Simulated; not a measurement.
# Quasiparticle gap of AgCSO3F3 (R-3), part 4 of 4

How far does one-shot GW move the PBE gap of AgCSO3F3 (R-3)?

PBE, then G0W0 on it, plane waves, PAW. Known limits of the many-body steps: finite bands, screening cutoff and k mesh; no spin-orbit coupling in G0W0; d shells not analysed.

So far. Step 3 (The PBE band structure): Over mesh and path the gap is 2.693 eV, from k = (0.000, 0.333, -0.333) to k = Γ. The least direct gap found is 3.335 eV, at k = Γ. Step 4 (One-shot GW): Over all 14 irreducible mesh points the G0W0 gap is 5.248 eV, from k = (0.000, 0.250, -0.500) to k = Γ. The PBE gap of this run on the mesh is 2.792 eV. The two states that bound the G0W0 gap lie that far apart at the start, so the correction of the gap is 5.248 − 2.792 = +2.456 eV.

In doubt: one-shot GW on d or f shells is unsure (step 4), so the values of those runs are not to be relied on; masses and optical values from hybrid runs of this build are listed as unsure (in some of the runs), which bears on the screening that GW takes from such a start.

## (5) Spin-orbit coupling in PBE

This run has two-component orbitals with spin-orbit coupling.

This step: DFT, PBE with spin-orbit coupling, plane waves, PAW; PAW set soft_1.

The input, input.yaml:

```yaml
crystal:
  lattice:
    - [2.656, 1.533442315, 10.8866666667]
    - [-2.656, 1.533442315, 10.8866666667]
    - [0.0, -3.0668846299, 10.8866666667]
  atoms:
    - { symbol: Ag, position: [0.664832546, 0.664832546, 0.664832546] }
    - { symbol: Ag, position: [0.335167454, 0.335167454, 0.335167454] }
    - { symbol: C, position: [0.116461507, 0.116461507, 0.116461507] }
    - { symbol: C, position: [0.883538493, 0.883538493, 0.883538493] }
    - { symbol: S, position: [0.0590977777, 0.0590977777, 0.0590977777] }
    - { symbol: S, position: [0.9409022223, 0.9409022223, 0.9409022223] }
    - { symbol: O, position: [0.7831085878, 0.0394715722, 0.3215094394] }
    - { symbol: O, position: [0.3215094394, 0.7831085878, 0.0394715722] }
    - { symbol: O, position: [0.0394715722, 0.3215094394, 0.7831085878] }
    - { symbol: O, position: [0.2168914122, 0.9605284278, 0.6784905606] }
    - { symbol: O, position: [0.6784905606, 0.2168914122, 0.9605284278] }
    - { symbol: O, position: [0.9605284278, 0.6784905606, 0.2168914122] }
    - { symbol: F, position: [0.348794923, 0.1646414406, 0.8767344618] }
    - { symbol: F, position: [0.8767344618, 0.348794923, 0.1646414406] }
    - { symbol: F, position: [0.1646414406, 0.8767344618, 0.348794923] }
    - { symbol: F, position: [0.651205077, 0.8353585594, 0.1232655382] }
    - { symbol: F, position: [0.1232655382, 0.651205077, 0.8353585594] }
    - { symbol: F, position: [0.8353585594, 0.1232655382, 0.651205077] }
kpoints:
  mp_grid: { grid: [6, 6, 6] }
  band_path:
    path:
      - [0.0, 0.0, 0.0]
      - [-0.5, -0.5, -0.5]
      - [-0.17989344, -0.82010656, -0.5]
      - [0.17989344, -0.5, -0.17989344]
      - [0.0, -0.5, 0.0]
      - [0.33994672, -0.33994672, 0.0]
      - [0.0, -0.66005328, -0.33994672]
      - [0.0, -0.5, -0.5]
      - [0.0, 0.3333333333, -0.3333333333]
    npoints: 1
hamiltonian:
  xc: pbe
  pseudopotentials: { kind: paw_fr, paw: { folder: soft_1 } }
scf:
  occupations: { method: fixed }
  n_extra_bands: 20
magnetization:
  noncollinear: true
  spin_orbit: true
output:
  eigenvalues: true
  forces: true
  stress: true
  write_density: true
  write_potential: true
  elf: true
  volumetric_format: npy
```

Started as:

```bash
> dft run input.yaml --threads 2 --pin off --max-ram 92160MiB --backend cuda --events-out ev --progress --plain --runs-dir out --devices 1 --max-vram 13GiB
```

Numbers of over 12 decimals in the logs are rounded to 6 here.

The program printed:

```text
[...]
GPUs: using 1 of 1 available (devices: 1).
[...]
non-collinear run that drives no moment, with spin-orbit: no starting moment large enough to seed its density (crystal.atoms[].spin), no starting occupations that ask for one, no magnetisation constraint and no magnetic field, so the semilocal B_xc is pinned to zero
[...]
GPU FFT provider: cuFFT
GPU libraries: cuBLAS 13.8.2, cuFFT 12.4.0, cuSOLVER 12.3.4
Crystal: 18 atoms, lattice volume = 266.037 Å³
Basis set: ecut = 420 eV, 5167 PW (Γ), FFT grids on a1−a2, a2, −a2+a3, exchange–correlation on 72×160×72 points (8 copies of the dense FFT grid, shifted against one another)
Bands: 156, of which v1, the nominal top of the filled ones, is band 136 counted from 1 (135 counted from 0)
Symmetry: 6 space group operations + 6 with time reversal
[...]
k-points: 40 of 216
Projection manifold: j_resolved (fully-relativistic pseudo-atomic orbitals)
[...]
GPU buffer pool allocated for 103680 grid points (all kernels)
[...]
SCF iter   1: F=—  HF=-25754.527253 eV  |F-HF|=—  |Δ(HF+E_count)|=         —  Δρ=1.40e-1  dr2=6.45e1  dr2_m=0.00e0 (ungated)  ethr=3.10e-3  |M|=0.00e0 ∫|m|=0.00e0 μB  |m|>n=0.0e0 m-floor=0.0e0 τ_xc=0.0e0  β_m=0.30  ⟨swp⟩=5.1  Hψ=14163  notcnv=0  defer=640
[...]
spin=Noncollinear: Resta preconditioning applied to the charge; magnetization (m_x, m_y, m_z) channels mix plain (no charge-response kernel on spin).
[...]
site 16: m = (+0.0000, +0.0000, +0.0000) μB, |m| = 0.0000 μB  (R = 0.55 Å)
  site 17: m = (+0.0000, +0.0000, +0.0000) μB, |m| = 0.0000 μB  (R = 0.55 Å)
Free energy (F): -25737.070825 eV
[...]
Internal energy: -25737.070825 eV  (E = F + TS)
E sigma→0 (E₀):  -25737.070825 eV
Fermi energy:    2.893317 eV
[...]
--- Forces (eV/Å), atoms counted from 1 ---
  atom   1  Ag     0.00000000    -0.00000000    -0.00213324
  atom   2  Ag     0.00000000     0.00000000     0.00213324
  atom   3  C      0.00000000     0.00000000     0.00819521
  atom   4  C     -0.00000000    -0.00000000    -0.00819521
  atom   5  S      0.00000000    -0.00000000    -0.00006248
  atom   6  S      0.00000000     0.00000000     0.00006248
  atom   7  O      0.00124514     0.00558726    -0.00047770
  atom   8  O     -0.00546127    -0.00171531    -0.00047770
[...]
atom  15  F     -0.00417561     0.00485432    -0.00302900
  atom  16  F      0.00211616     0.00604334     0.00302900
  atom  17  F     -0.00629177    -0.00118902     0.00302900
  atom  18  F      0.00417561    -0.00485432     0.00302900
  max |Σ_I F_I| component: 1.30e-18 eV/Å
--- Stress (GPa, compression-positive) ---
        1.007268       0.000002      -0.000000
       -0.000002       1.007268       0.000000
        0.000000       0.000000       1.237593
  P = ⅓ Tr σ = 1.0840 GPa (10.840 kbar)
--- Band table (eV; the first three rows and the last of 40) ---
  k-point 0: bands = [... 132 lower, 2.3425, 2.3425, 2.3561, 2.3561, 5.5646, 5.5646, 8.5266, 8.5266, ... 16 higher]
  k-point 1: bands = [... 132 lower, 2.3363, 2.3363, 2.4430, 2.4430, 5.8052, 5.8052, 8.5668, 8.5668, ... 16 higher]
  k-point 2: bands = [... 132 lower, 2.4608, 2.4608, 2.6242, 2.6242, 6.3737, 6.3737, 7.7117, 7.7117, ... 16 higher]
  k-point 39: bands = [... 132 lower, 2.3426, 2.3426, 2.3567, 2.3567, 5.5871, 5.5871, 8.5065, 8.5065, ... 16 higher]
[key lines of the parts left out:]
SCF converged after 11 iterations
Magnetization: |M| = 0.0000 μB,  M = (+0.0000, +0.0000, +0.0000) μB
```

Wall time 29 s (1 × NVIDIA H100 80GB HBM3 (shared by 6 runs) with 2 threads of AMD EPYC 7R13 (Zen 3), shared host); peak memory 2.3 GiB.

Numbers from this step:

```yaml
pressure: 1.084 GPa
gap: 2.671 eV
valence_top_at: k = (0.000, 0.333, -0.333)
conduction_bottom_at: Γ
least_direct_gap: 3.209 eV
```

Over mesh and listed points the gap is 2.671 eV, from k = (0.000, 0.333, -0.333) to k = Γ. The least direct gap found is 3.209 eV, at k = Γ. PBE+SOC against PBE: 2.671 − 2.693 = −0.022 eV, with the same mesh, set of files (read in its fully relativistic form for the spin-orbit run) and cutoff, and both edges at the same k points. The spin-orbit run sees mesh and listed points alone, so its gap is an upper bound: the coupling can move an edge off these points, and the change over the zone, its sign included where it is small, is not known.

## (6) The runs together

Each gap is the least one over the points named; times are wall times on shared hosts, not benchmarks. A G0W0 time includes the run's own self-consistent start. Runs with listed points see these and the mesh alone, so an edge that moves elsewhere is missed. Rows marked * are further runs, not shown as steps, whose inputs differ from the G0W0 step on the same start in the columns given; solver thresholds can differ too.

| level | mesh | files, cutoff | bands summed, screening | points | gap (eV) | valence top | conduction bottom | least direct gap (eV) | time |
| --- | --- | --- | --- | --- | --- | --- | --- | --- | --- |
| PBE | 6×6×6 | soft_1 PAW, 420 eV | - | mesh and path | 2.693 | (0.000, 0.333, -0.333) | Γ | 3.335 | 14 s |
| PBE+SOC | 6×6×6 | soft_1 PAW, 420 eV | - | mesh and listed points | 2.671 | (0.000, 0.333, -0.333) | Γ | 3.209 | 29 s |
| G0W0@PBE* | 4×4×4 | soft_1 PAW, 420 eV | 232, 42 eV | all 14 irreducible mesh points | 5.425 | (0.000, 0.250, -0.500) | Γ | 6.120 | 92 s |
| G0W0@PBE* | 4×4×4 | soft_1 PAW, 420 eV | 533, 84 eV | all 14 irreducible mesh points | 5.208 | (0.000, 0.250, -0.500) | Γ | 5.926 | 4.3 min |
| G0W0@PBE | 4×4×4 | soft_1 PAW, 420 eV | 1068, 140 eV | all 14 irreducible mesh points | 5.248 | (0.000, 0.250, -0.500) | Γ | 5.927 | 6.1 min |
| G0W0@PBE* | 2×2×2 | soft_1 PAW, 420 eV | 533, 84 eV | all 4 irreducible mesh points | 5.339 | (0.000, -0.500, -0.500) | Γ | 6.048 | 18 s |

## (7) Outcome

| Property | Result |
| --- | --- |
| PBE gap over mesh and path | 2.693 eV, from k = (0.000, 0.333, -0.333) to k = Γ |
| G0W0@PBE gap over all 14 irreducible mesh points | 5.248 eV, from k = (0.000, 0.250, -0.500) to k = Γ |
| PBE+SOC gap over mesh and listed points | 2.671 eV |
| GW settings | 4×4×4 mesh, 1000 empty bands, screening to 140 eV, PAW set soft_1 files |
| known limits | finite bands, screening cutoff and k mesh; no spin-orbit coupling in G0W0; d shells not analysed |

**Reading.** Over all 14 irreducible mesh points the G0W0 gap is 5.248 eV, from k = (0.000, 0.250, -0.500) to k = Γ. The PBE gap of this run on the mesh is 2.792 eV. The two states that bound the G0W0 gap lie that far apart at the start, so the correction of the gap is 5.248 − 2.792 = +2.456 eV. The valence state moves by 1.347 − 2.773 = −1.426 eV and the conduction state by 6.595 − 5.564 = +1.031 eV, on the run's own scale; with 232 bands the edge states move by −1.165 and +1.468 eV, so the split between the edges depends on the bands and cutoff. Over mesh and path, PBE puts the valence top at k = (0.000, 0.333, -0.333), where no G0W0 correction was computed. The G0W0 gap over the whole zone is therefore not known from this run; at its settings it can only be equal to or under the 5.248 eV found, and no correction is carried over from another point. For the start itself the gap is 2.693 eV over mesh and path and 2.792 eV on the mesh of the G0W0 run, in runs that differ in mesh (6×6×6 and 4×4×4). From 232 bands and 42 eV to 1068 bands and 140 eV the gap moves by 5.248 − 5.425 = −0.177 eV (rung by rung 5.425, 5.208, 5.248 eV); bands and screening cutoff rise together, so their parts are not told apart. The gap turns back along the series (5.425, 5.208, 5.248 eV), so no line is drawn and the limit is not known. With the 2×2×2 mesh in place of the 4×4×4 mesh and all else as in the G0W0@PBE row with 533 bands, the gap differs by 5.339 − 5.208 = +0.131 eV, and that of the start by 2.812 − 2.792 = +0.020 eV; an edge lies at another k point, so this need not be the shift of one pair of states. G0W0 on other starts in this series, not shown as steps and not all at these settings: 6.183 eV on HSE06 (4×4×4, soft_1 PAW, 1068 bands, 140 eV). PBE+SOC against PBE: 2.671 − 2.693 = −0.022 eV, with the same mesh, set of files (read in its fully relativistic form for the spin-orbit run) and cutoff, and both edges at the same k points. The spin-orbit run sees mesh and listed points alone, so its gap is an upper bound: the coupling can move an edge off these points, and the change over the zone, its sign included where it is small, is not known. What spin-orbit coupling does to the G0W0 levels was not computed, so no sum with the G0W0 gap is formed. The G0W0 runs are scalar-relativistic. One-shot GW is known to converge slowly in bands for compounds with shallow d shells. The cell holds Ag; the filling of the d shell and its place against the gap were not analysed here. G0W0 is shown with one set of atomic data (soft_1 PAW), so the error from the files is not known here. Failed or unusable runs on PBE in this series, left out of the table: G0W0@PBE (4×4×4 mesh, soft_1 PAW files, 420 eV, 1000 empty bands) reached its time limit after 2.3 min.

[Paths, hosts, dates, memory and timing lines, banners, echoed tables and standing remarks are left out of the program output.]

[Logs are printed without paths, hosts, clocks, repeated set-up lines and the standing remarks that a program may print on its own settings, such as how far it seeks lower states.]

[Runs of the session that timed out or met a known fault of the program may be left out.]

[Cells called generated may have been cut or substituted from an entry of the Crystallography Open Database or the Materials Project.]

[Hosts, paths, dates, database ids (printed as entryN), source tags and the programs' standing remarks are cut or masked in the printed files.]

[Where an RPA ε∞ is given, it is that of the G0W0 mesh and is not shown converged in it. Names of k-points follow the symmetry that the program found, which can be lower than the space group named. Band edges on a path are those of the sampled points; other points can move an edge, and change direct to indirect where valleys lie close.]

[Hybrid gaps are those of their k-mesh and are not shown converged in it.]
